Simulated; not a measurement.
**H_i (antibonding, by Br) in BiBrO (P4/nmm), charge +1**

Wanted: the geometry of H_i (antibonding, by Br) at charge +1 in BiBrO (P4/nmm), and the states that it brings. We take a cell of 48 host atoms with 1 H put in.

Program: an electronic-structure code. Level of theory: plane-wave PAW DFT, r2SCAN; relaxation and single points of a defect supercell at fixed charge in a uniform background. Results are calculated unless marked as measured.

### Step 1. The starting structure

The cell holds 49 atoms: 16 Bi, 16 Br, 16 O and 1 H. Its edges and angles: a = 11.104 Å, b = 11.104 Å, c = 8.541 Å, α = 90.0°, β = 90.0°, γ = 90.0°. It derives from BiBrO (space group P4/nmm). Nearest the centre at fractional (0.501, 0.375, 0.428): H49 at 0.00 Å, Br8 at 1.62 Å, Br29 at 2.48 Å, Bi27 at 2.78 Å, Br31 at 3.21 Å, Br43 at 3.21 Å, Br18 at 3.72 Å, Br6 at 3.72 Å. The cell carries charge +1.

As a file:

```xyz
49
Lattice="7.8516 7.8516 0.0000 -7.8516 7.8516 0.0000 0.0000 0.0000 8.5405" Properties=species:S:1:pos:R:3 pbc="T T T"
Bi    0.0000    1.9629    7.2939
Bi    0.0000    5.8887    7.2939
Bi   -1.9629    3.9258    1.2466
Bi    1.9629    3.9258    1.2466
Br   -1.9629    3.9258    5.7123
Br    1.9629    3.9258    5.7123
Br    0.0000    1.9629    2.8283
Br    0.0000    5.8887    2.8283
O     0.0000    0.0000    0.0000
O     0.0000    3.9258    0.0000
O    -1.9629    1.9629    0.0000
O     1.9629    1.9629    0.0000
Bi   -3.9258    5.8887    7.2939
Bi   -3.9258    9.8145    7.2939
Bi   -5.8887    7.8516    1.2466
Bi   -1.9629    7.8516    1.2466
Br   -5.8887    7.8516    5.7123
Br   -1.9629    7.8516    5.7123
Br   -3.9258    5.8887    2.8283
Br   -3.9258    9.8145    2.8283
O    -3.9258    3.9258    0.0000
O    -3.9258    7.8516    0.0000
O    -5.8887    5.8887    0.0000
O    -1.9629    5.8887    0.0000
Bi    3.9258    5.8887    7.2939
Bi    3.9258    9.8145    7.2939
Bi    1.9629    7.8516    1.2466
Bi    5.8887    7.8516    1.2466
Br    1.9629    7.8516    5.7123
Br    5.8887    7.8516    5.7123
Br    3.9258    5.8887    2.8283
Br    3.9258    9.8145    2.8283
O     3.9258    3.9258    0.0000
O     3.9258    7.8516    0.0000
O     1.9629    5.8887    0.0000
O     5.8887    5.8887    0.0000
Bi    0.0000    9.8145    7.2939
Bi    0.0000   13.7403    7.2939
Bi   -1.9629   11.7774    1.2466
Bi    1.9629   11.7774    1.2466
Br   -1.9629   11.7774    5.7123
Br    1.9629   11.7774    5.7123
Br    0.0000    9.8145    2.8283
Br    0.0000   13.7403    2.8283
O     0.0000    7.8516    0.0000
O     0.0000   11.7774    0.0000
O    -1.9629    9.8145    0.0000
O     1.9629    9.8145    0.0000
H     0.9855    6.8742    3.6569
```

The host's dielectric constants go in as inputs: (7.26, 7.26, 5.05) for the electrons alone, (52.25, 52.25, 8.43) with the ions, from a response run on this crystal (DFPT, PBEsol) at that run's own cell.

The cell's shortest repeat is 8.5 Å.

### Step 2. Relaxing the atoms, r2SCAN

Each atom starts 0.05 Å or so off its site in a random direction: a symmetric start keeps its symmetry, and would miss off-centre moves and Jahn–Teller distortions. Forces are taken at the zone centre alone. The cell holds 1 electron fewer than the neutral one, with a uniform background that keeps it neutral on the whole.

The input, qp1.relax_smeared/input.yaml:

```yaml
crystal:
  lattice:
    - [3.92579081, 3.92579081, 0.0]
    - [-3.92579081, 3.92579081, 0.0]
    - [0.0, 0.0, 8.54054764]
  atoms:
    - { symbol: Bi, position: [0.25, 0.25, 0.85403225] }
    - { symbol: Bi, position: [0.75, 0.75, 0.85403225] }
    - { symbol: Bi, position: [0.25, 0.75, 0.14596775] }
    - { symbol: Bi, position: [0.75, 0.25, 0.14596775] }
    - { symbol: Br, position: [0.25, 0.75, 0.66884302] }
    - { symbol: Br, position: [0.75, 0.25, 0.66884302] }
    - { symbol: Br, position: [0.25, 0.25, 0.33115698] }
    - { symbol: Br, position: [0.75, 0.75, 0.33115698] }
    - { symbol: O, position: [0.0, 0.0, 0.0] }
    - { symbol: O, position: [0.5, 0.5, 0.0] }
    - { symbol: O, position: [0.0, 0.5, 0.0] }
    - { symbol: O, position: [0.5, 0.0, 0.0] }
  supercell: [2, 2, 1]
  defects:
    - { interstitial: { symbol: H, position: [0.500517, 0.375, 0.428176] } }
total_charge: 1
basis:
  ecutwfc: 500
  xc_grid: 2
hamiltonian:
  xc: r2scan
kpoints:
  mp_grid: { grid: [1, 1, 1] }
scf:
  occupations: { method: fermi_dirac, width: 0.01 }
  max_iter: 100
output:
  forces: true
  charged_corrections: { epsilon: [7.26, 7.26, 5.05], static_epsilon: [52.25, 52.25, 8.43] }
relax:
  f_tol: 0.01
  max_steps: 80
  random_displacement: { amplitude: 0.05, seed: 7 }
checkpoint:
  write: "../qp1.relax_smeared.run"
  compress: false
  write_wavefunctions: true
  write_every: 100000
```

Started as:

```bash
> dft run input.yaml --threads 4 --pin off --max-ram 7536MiB --backend cpu --events-out ev --progress --plain --runs-dir out
```

Numbers of over 12 decimals in the logs are rounded to 6 here.

Log:

```text
[... repeated set-up lines and file paths are left out, and long positions are rounded to six places ...]
Engine: dft, x86_64-unknown-linux-gnu
Pseudopotentials: kind: paw
Pseudopotential: Bi, paw, valence charge 15, recommended cutoff 500 eV (meta_gga), Bi.paw
Pseudopotential: Br, paw, valence charge 7, recommended cutoff 500 eV (meta_gga), Br.paw
Pseudopotential: O, paw, valence charge 6, recommended cutoff 500 eV (meta_gga), O.paw
Pseudopotential: H, paw, valence charge 1, recommended cutoff 500 eV (meta_gga), H.paw
Functional definition: r2SCAN
  parameter k0 = 0.174
  parameter k1 = 0.065
  parameter a1 = 4.9479
  exchange = r2scan_x(k0 = k0, k1 = k1, a1 = a1)
  correlation = r2scan_c
Crystal: 49 atoms, lattice volume = 1053.004 Å³
Basis set: ecut = 500 eV, 26743 PW (Γ), exchange–correlation on 162×162×128 points (8 copies of the dense FFT grid, shifted against one another)
Bands: 273, of which v1, the nominal top of the filled ones, is band 224 counted from 1 (223 counted from 0)
Symmetry: 1 space group operations
k-points: 1
Non-local potential: Bi, projectors of the file, l = 0: 2, l = 1: 2, l = 2: 2, l = 3: 2
Non-local potential: Br, projectors of the file, l = 0: 2, l = 1: 2, l = 2: 2
Non-local potential: O, projectors of the file, l = 0: 2, l = 1: 2, l = 2: 1
Non-local potential: H, projectors of the file, l = 0: 2, l = 1: 1
PAW form: soft (Blöchl's): semilocal exchange-correlation on the pseudo side does not see the compensation charge
PAW frozen core: Bi, regenerated for the run's functional (the file was generated under x = pbe(κ = 0.804, μ = 0.219515), c = pbe(β = 0.066725))
PAW frozen core: Br, regenerated for the run's functional (the file was generated under x = pbe(κ = 0.804, μ = 0.219515), c = pbe(β = 0.066725))
PAW frozen core: O, regenerated for the run's functional (the file was generated under x = pbe(κ = 0.804, μ = 0.219515), c = pbe(β = 0.066725))
PAW one-centre angular grid: Bi, 590 points (default); XC on 160 Gauss nodes
PAW one-centre angular grid: Br, 302 points (default); XC on 160 Gauss nodes
PAW one-centre angular grid: O, 302 points (default); XC on 160 Gauss nodes
PAW one-centre angular grid: H, 302 points (default); XC on 160 Gauss nodes
Initial density: superposition of atomic densities (neutral atoms scaled as one to the charged cell's electrons: chi_scale 0, normalization atom), corrected by the library's trained network
Initial wavefunctions: pseudopotential atomic-orbital guess
Functional: x = r2scan, c = r2scan; τ floored in thin density (d = 2e-4 eV/Å³)
SCF iter   1: F=—  HF=-252398.552936 eV  |F-HF|=—  |Δ(HF+E_count)|=         —  Δρ=1.17e-2  dr2=2.16e0  dr2_τ=1.24e0  ethr=1.77e-3  ⟨swp⟩=7.0  Hψ=1059  notcnv=0
preconditioner: auto → Resta (q_TF=auto, 2.366 Å⁻¹)  ε∞=2.9  [insulator: Δε(μ)=2.744 eV  Ē_g=17.368 eV  σ=0.010 eV  W_gap=1.00  n_scr=238 (ndim 8)  ℏωp=24.2 eV  f_vac=0.049  D(μ)=0.00/eV (n_scr^D=0)  ε∞_Penn≈2.9]
SCF iter   2: F=—  HF=-252398.779017 eV  |F-HF|=—  |Δ(HF+E_count)|=   2.26e-1  Δρ=6.47e-3  dr2=2.65e-1  dr2_τ=8.37e-2  ethr=4.83e-4  ⟨swp⟩=2.0  Hψ=466  notcnv=0  defer=40
SCF iter   3: F=—  HF=-252398.756396 eV  |F-HF|=—  |Δ(HF+E_count)|=   2.26e-2  Δρ=2.56e-3  dr2=6.19e-2  dr2_τ=3.43e-3  ethr=5.91e-5  ⟨swp⟩=2.0  Hψ=381  notcnv=0  defer=40
SCF iter   4: F=—  HF=-252398.756140 eV  |F-HF|=—  |Δ(HF+E_count)|=   2.55e-4  Δρ=1.05e-3  dr2=7.21e-3  dr2_τ=7.65e-4  ethr=1.38e-5  ⟨swp⟩=2.0  Hψ=343  notcnv=0  defer=40
SCF iter   5: F=—  HF=-252398.756416 eV  |F-HF|=—  |Δ(HF+E_count)|=   2.76e-4  Δρ=3.09e-4  dr2=8.49e-4  dr2_τ=1.03e-4  ethr=1.61e-6  ⟨swp⟩=2.0  Hψ=376  notcnv=0  defer=40
SCF iter   6: F=—  HF=-252398.758539 eV  |F-HF|=—  |Δ(HF+E_count)|=   2.12e-3  Δρ=9.35e-5  dr2=7.66e-5  dr2_τ=1.26e-5  ethr=1.89e-7  ⟨swp⟩=2.0  Hψ=453  notcnv=0  defer=40
SCF iter   7: F=—  HF=-252398.758567 eV  |F-HF|=—  |Δ(HF+E_count)|=   2.73e-5  Δρ=3.08e-5  dr2=7.08e-6  dr2_τ=6.62e-7  ethr=1.71e-8  ⟨swp⟩=2.0  Hψ=372  notcnv=0  defer=40
SCF iter   8: F=-252398.758573 eV  HF=-252398.758574 eV  |F-HF|=6.46e-7  |Δ(HF+E_count)|=   7.19e-6  Δρ=1.05e-5  dr2=1.17e-6  dr2_τ=1.19e-7  ethr=5.58e-10  ⟨swp⟩=5.0  Hψ=1026  notcnv=0
SCF 1 converged in 8 iterations: F = -252398.758573 eV  dr2 = 1.17e-6
  greatest PAW one-centre occupation: 0.990 electrons in one spin orbital (limit 2), on the Bi atom at site 38 (counted from 0), in its partial waves of l = 2
relax step   1: F+E_penalty+E_count = -252398.75857317 eV  Δ(F+E_penalty+E_count) = +0.000e0 eV  max|allowed force component| = 2.038e0 eV/Å  Δτ_max = 0.0000 Å  (8 SCF iters, dr2 threshold 2.50e-6 eV, accepted)
[... the SCF cycles and remarks between the steps are left out from here to the last step ...]
relax step   2: F+E_penalty+E_count = -252399.57464825 eV  Δ(F+E_penalty+E_count) = -8.161e-1 eV  max|allowed force component| = 6.369e-1 eV/Å  Δτ_max = 0.1947 Å  (6 SCF iters, dr2 threshold 1.00e-4 eV, accepted)
relax step   3: F+E_penalty+E_count = -252399.76287027 eV  Δ(F+E_penalty+E_count) = -1.882e-1 eV  max|allowed force component| = 3.497e-1 eV/Å  Δτ_max = 0.1984 Å  (6 SCF iters, dr2 threshold 2.54e-5 eV, accepted)
relax step   4: F+E_penalty+E_count = -252399.82203944 eV  Δ(F+E_penalty+E_count) = -5.917e-2 eV  max|allowed force component| = 5.102e-1 eV/Å  Δτ_max = 0.1368 Å  (6 SCF iters, dr2 threshold 1.19e-5 eV, accepted)
relax step   5: F+E_penalty+E_count = -252399.85613256 eV  Δ(F+E_penalty+E_count) = -3.409e-2 eV  max|allowed force component| = 2.647e-1 eV/Å  Δτ_max = 0.1463 Å  (5 SCF iters, dr2 threshold 7.85e-5 eV, accepted)
relax step   6: F+E_penalty+E_count = -252399.87385559 eV  Δ(F+E_penalty+E_count) = -1.772e-2 eV  max|allowed force component| = 1.655e-1 eV/Å  Δτ_max = 0.2000 Å  (6 SCF iters, dr2 threshold 1.89e-5 eV, accepted)
relax step   7: F+E_penalty+E_count = -252399.88320470 eV  Δ(F+E_penalty+E_count) = -9.349e-3 eV  max|allowed force component| = 4.046e-2 eV/Å  Δτ_max = 0.0465 Å  (5 SCF iters, dr2 threshold 7.37e-6 eV, accepted)
relax step   8: F+E_penalty+E_count = -252399.88544660 eV  Δ(F+E_penalty+E_count) = -2.242e-3 eV  max|allowed force component| = 4.401e-2 eV/Å  Δτ_max = 0.0502 Å  (8 SCF iters, dr2 threshold 1.02e-7 eV, accepted)
relax step   9: F+E_penalty+E_count = -252399.88558165 eV  Δ(F+E_penalty+E_count) = -1.350e-4 eV  max|allowed force component| = 3.407e-2 eV/Å  Δτ_max = 0.0323 Å  (7 SCF iters, dr2 threshold 1.21e-7 eV, accepted)
relax step  10: F+E_penalty+E_count = -252399.88595493 eV  Δ(F+E_penalty+E_count) = -3.733e-4 eV  max|allowed force component| = 4.426e-3 eV/Å  Δτ_max = 0.0100 Å  (6 SCF iters, dr2 threshold 6.96e-7 eV, accepted)
iter 1 solved again at ethr=1.26e-11 eV; its pass at ethr=3.10e-3 eV (dr2=5.63e-8 eV) is discarded
SCF iter   1: F=—  HF=-252399.885955 eV  |F-HF|=—  |Δ(HF+E_count)|=         —  Δρ=2.31e-6  dr2=5.66e-8  dr2_τ=2.03e-9  ethr=1.26e-11  ⟨swp⟩=2.0  Hψ=770  notcnv=0  defer=41
SCF iter   2: F=-252399.885955 eV  HF=-252399.885955 eV  |F-HF|=9.78e-9  |Δ(HF+E_count)|=   1.56e-8  Δρ=1.33e-6  dr2=1.76e-8  dr2_τ=1.45e-9  ethr=1.26e-11  ⟨swp⟩=4.0  Hψ=641  notcnv=0
SCF 11 converged in 2 iterations: F = -252399.885955 eV  dr2 = 1.76e-8
relax step  11: F+E_penalty+E_count = -252399.88595494 eV  Δ(F+E_penalty+E_count) = -1.170e-8 eV  max|allowed force component| = 4.434e-3 eV/Å  Δτ_max = 0.0000 Å  (2 SCF iters, accepted)
NSCF: frozen V_eff on 1 k-points
the band table was solved once a step of the walk had ended and its energy, with any forces and stress, was formed, with the checks that follow a solve (999 applications of the Hamiltonian). They found nothing against the state; [...]
iter 1 solved again at ethr=4.03e-12 eV; its pass at ethr=3.10e-3 eV (dr2=1.81e-8 eV) is discarded
SCF iter   1: F=—  HF=-252399.885955 eV  |F-HF|=—  |Δ(HF+E_count)|=         —  Δρ=1.33e-6  dr2=1.76e-8  dr2_τ=1.46e-9  ethr=4.03e-12  ⟨swp⟩=2.0  Hψ=870  notcnv=0
SCF iter   2: F=-252399.885955 eV  HF=-252399.885955 eV  |F-HF|=5.03e-9  |Δ(HF+E_count)|=   7.95e-9  Δρ=8.00e-7  dr2=6.64e-9  dr2_τ=3.85e-10  ethr=3.93e-12  ⟨swp⟩=3.0  Hψ=596  notcnv=0
SCF 12 converged in 2 iterations: F = -252399.885955 eV  dr2 = 6.64e-9
NSCF: frozen V_eff on 1 k-points
the band table was solved once a step of the walk had ended and its energy, with any forces and stress, was formed, with the checks that follow a solve (837 applications of the Hamiltonian). They found nothing against the state; [...]
SCF converged after 2 iterations
Free energy (F): -252399.885955 eV
Harris-Foulkes:  -252399.885955 eV  (|F-HF|=5.03e-9)
Internal energy: -252399.885955 eV  (E = F + TS)
E sigma→0 (E₀):  -252399.885955 eV
Fermi energy:    7.747879 eV
--- Per-component energies (eV) ---
  E_band       = -2482.107752
  E_kinetic    = 9764.361305
  E_local      = -48221.612768  (includes V_loc(G=0)·N_el)
  E_nonlocal   = 10931.804191
  E_hartree    = 18107.575359
  E_xc         = -7460.985898
  E_vxc        = -6041.556034  (∫ρ·V_xc dr)
  E_paw        = -209897.920369  (= ΣΔE_a)
  E_vpaw       = -5496.452646  (= ΣTr[D̂ρ^β])
  E_aug_tail   = 0.011288  (compensation charges beyond the density's cutoff)
  E_vtau       = 366.187471  (kinetic-family band-sum trace: ∫τ·v_τ [+ j·A + Jᵃ·Aᵃ] dr)
  E_ewald      = -25634.085664
  E_core_change = 10.966601  (= ΣΔE_core)
  E_smearing   = -0.000000  (= −TS)
  E_closure    = -0.000000  (closes the sum)
  E_deformation_potential = 13.531877  (in the stress; not in F)
  Σ components = -252399.885955   (vs F -252399.885955, Δ=0.00e0)
--- Forces (eV/Å), atoms counted from 1 ---
  atom   1  Bi    -0.00127835     0.00059799    -0.00155293
  atom   2  Bi     0.00093585     0.00248786    -0.00070553
  [... 3 atoms left out ...]
  atom   6  Br     0.00009966    -0.00124425     0.00046519
  [... 1 atom left out ...]
  atom   8  Br    -0.00130864    -0.00077086     0.00039543
  [... 9 atoms left out ...]
  atom  18  Br    -0.00083770    -0.00018044     0.00103633
  [... 8 atoms left out ...]
  atom  27  Bi    -0.00163801     0.00049431     0.00153801
  [... 1 atom left out ...]
  atom  29  Br    -0.00039092    -0.00019968    -0.00238224
  [... 1 atom left out ...]
  atom  31  Br     0.00141995    -0.00031075     0.00013599
  [... 11 atoms left out ...]
  atom  43  Br    -0.00047171     0.00122822    -0.00051892
  [... 1 atom left out ...]
  atom  45  O     -0.00048002     0.00122579    -0.00146496
  [... 3 atoms left out ...]
  atom  49  H      0.00135124    -0.00036566     0.00428584
  max |Σ_I F_I| component: 1.59e-3 eV/Å
--- Charged-cell corrections in eV (Makov–Payne, q = +1.000 e, ε = [52.250, 52.250, 8.430]) ---
  F (periodic)     = -252399.885955  (uncorrected; the corrections below are reported, never added to it)
  E_corr1          = +0.058545  (monopole, q²α_M/2ε̄L, of the cell on which ε is isotropic)
  F Makov-Payne    = -252399.827410  (F + E_corr1; no measured alignment; for a localised charge, not one spread in a band: unchecked)
  no potential alignment in this run, which stands beside a crystal: run the host's input off dft write-host-input, and read the two finished runs by dft place-levels (neither reads a slab, a wire or a sheet, whose cell leaves a vacuum)
--- Band table (eV) ---
  k-point 0: bands = ["-16.6275", "-16.6032", "-16.5942", "-16.5909", [... 265 left out ...] "13.1112", "13.3884", "13.5629", "13.7746"]
--- Relaxed structure (11 steps of the walk, 11 accepted, 0 SCFs on fresh bases) ---
  F+E_penalty+E_count = -252399.88595494 eV   max|allowed force component| = 4.434e-3 eV/Å
  atoms:
    - { symbol: Bi, position: [0.126329, 0.122910, 0.852562] }
    - { symbol: Bi, position: [0.370998, 0.374269, 0.859389] }
    [... 3 atoms left out ...]
    - { symbol: Br, position: [0.372412, 0.121697, 0.665815] }
    [... 1 atom left out ...]
    - { symbol: Br, position: [0.385429, 0.374378, 0.366910] }
    [... 9 atoms left out ...]
    - { symbol: Br, position: [0.372424, 0.627038, 0.665794] }
    [... 8 atoms left out ...]
    - { symbol: Bi, position: [0.628879, 0.374278, 0.136959] }
    [... 1 atom left out ...]
    - { symbol: Br, position: [0.614613, 0.374386, 0.631525] }
    [... 1 atom left out ...]
    - { symbol: Br, position: [0.627302, 0.121783, 0.330573] }
    [... 11 atoms left out ...]
    - { symbol: Br, position: [0.627328, 0.626928, 0.330598] }
    [... 1 atom left out ...]
    - { symbol: O, position: [0.499799, 0.498515, -0.001758] }
    [... 3 atoms left out ...]
    - { symbol: H, position: [0.499292, 0.374468, 0.497550] }
```

Wall time 51 s (4 threads of Intel Xeon 6975P-C (Granite Rapids), shared host); peak memory 1.7 GiB.

Relaxation path:

```tsv
step	energy less that of the first step (eV)	largest force component (eV/Å)
1	0.0000	2.0378
2	-0.8161	0.6369
3	-1.0043	0.3497
4	-1.0635	0.5102
5	-1.0976	0.2647
6	-1.1153	0.1655
7	-1.1246	0.0405
8	-1.1269	0.0440
9	-1.1270	0.0341
10	-1.1274	0.0044
11	-1.1274	0.0044
```

The atoms that moved most (Å, from the sites as typed, ahead of the random displacement, the mean shift of all atoms taken out):

```tsv
atom	dx	dy	dz	length
H49	-0.009	-0.007	0.595	0.595
Br29	-0.081	-0.080	-0.316	0.336
Br8	0.083	0.084	0.308	0.330
Bi27	0.032	0.032	-0.074	0.087
Bi26	0.051	0.050	-0.022	0.074
Bi3	-0.052	-0.052	-0.007	0.074
Bi2	-0.030	-0.030	0.049	0.065
Bi4	0.036	-0.032	-0.024	0.054
```

The largest force component ends at 0.0044 eV/Å, within the tolerance of 0.01 eV/Å. The energy fell by 1.13 eV, counted from the randomly displaced start.

Neighbours of H49 at the end:

```tsv
atom	distance (Å)
Br8	1.686
Br29	1.717
Bi27	3.399
Bi2	3.403
Br43	3.451
Br18	3.452
Br31	3.453
Br6	3.454
```

Among the atoms that came to bonding distance: Br29–H49 1.72 Å (from 2.48).

(Continued in part 2 of 2.)

[Logs are printed without paths, hosts, clocks, repeated set-up lines and the standing remarks that a program may print on its own settings, such as how far it seeks lower states.]

[Hosts, paths, dates, database ids (printed as entryN), source tags and the programs' standing remarks are cut or masked in the printed files.]

[A defect's name tells the site on which it was built; relaxed atoms can leave that site.]

[For some hosts the program warned that the k-mesh of the response run may be too coarse for force constants and the static dielectric constant; such warnings are not shown here.]
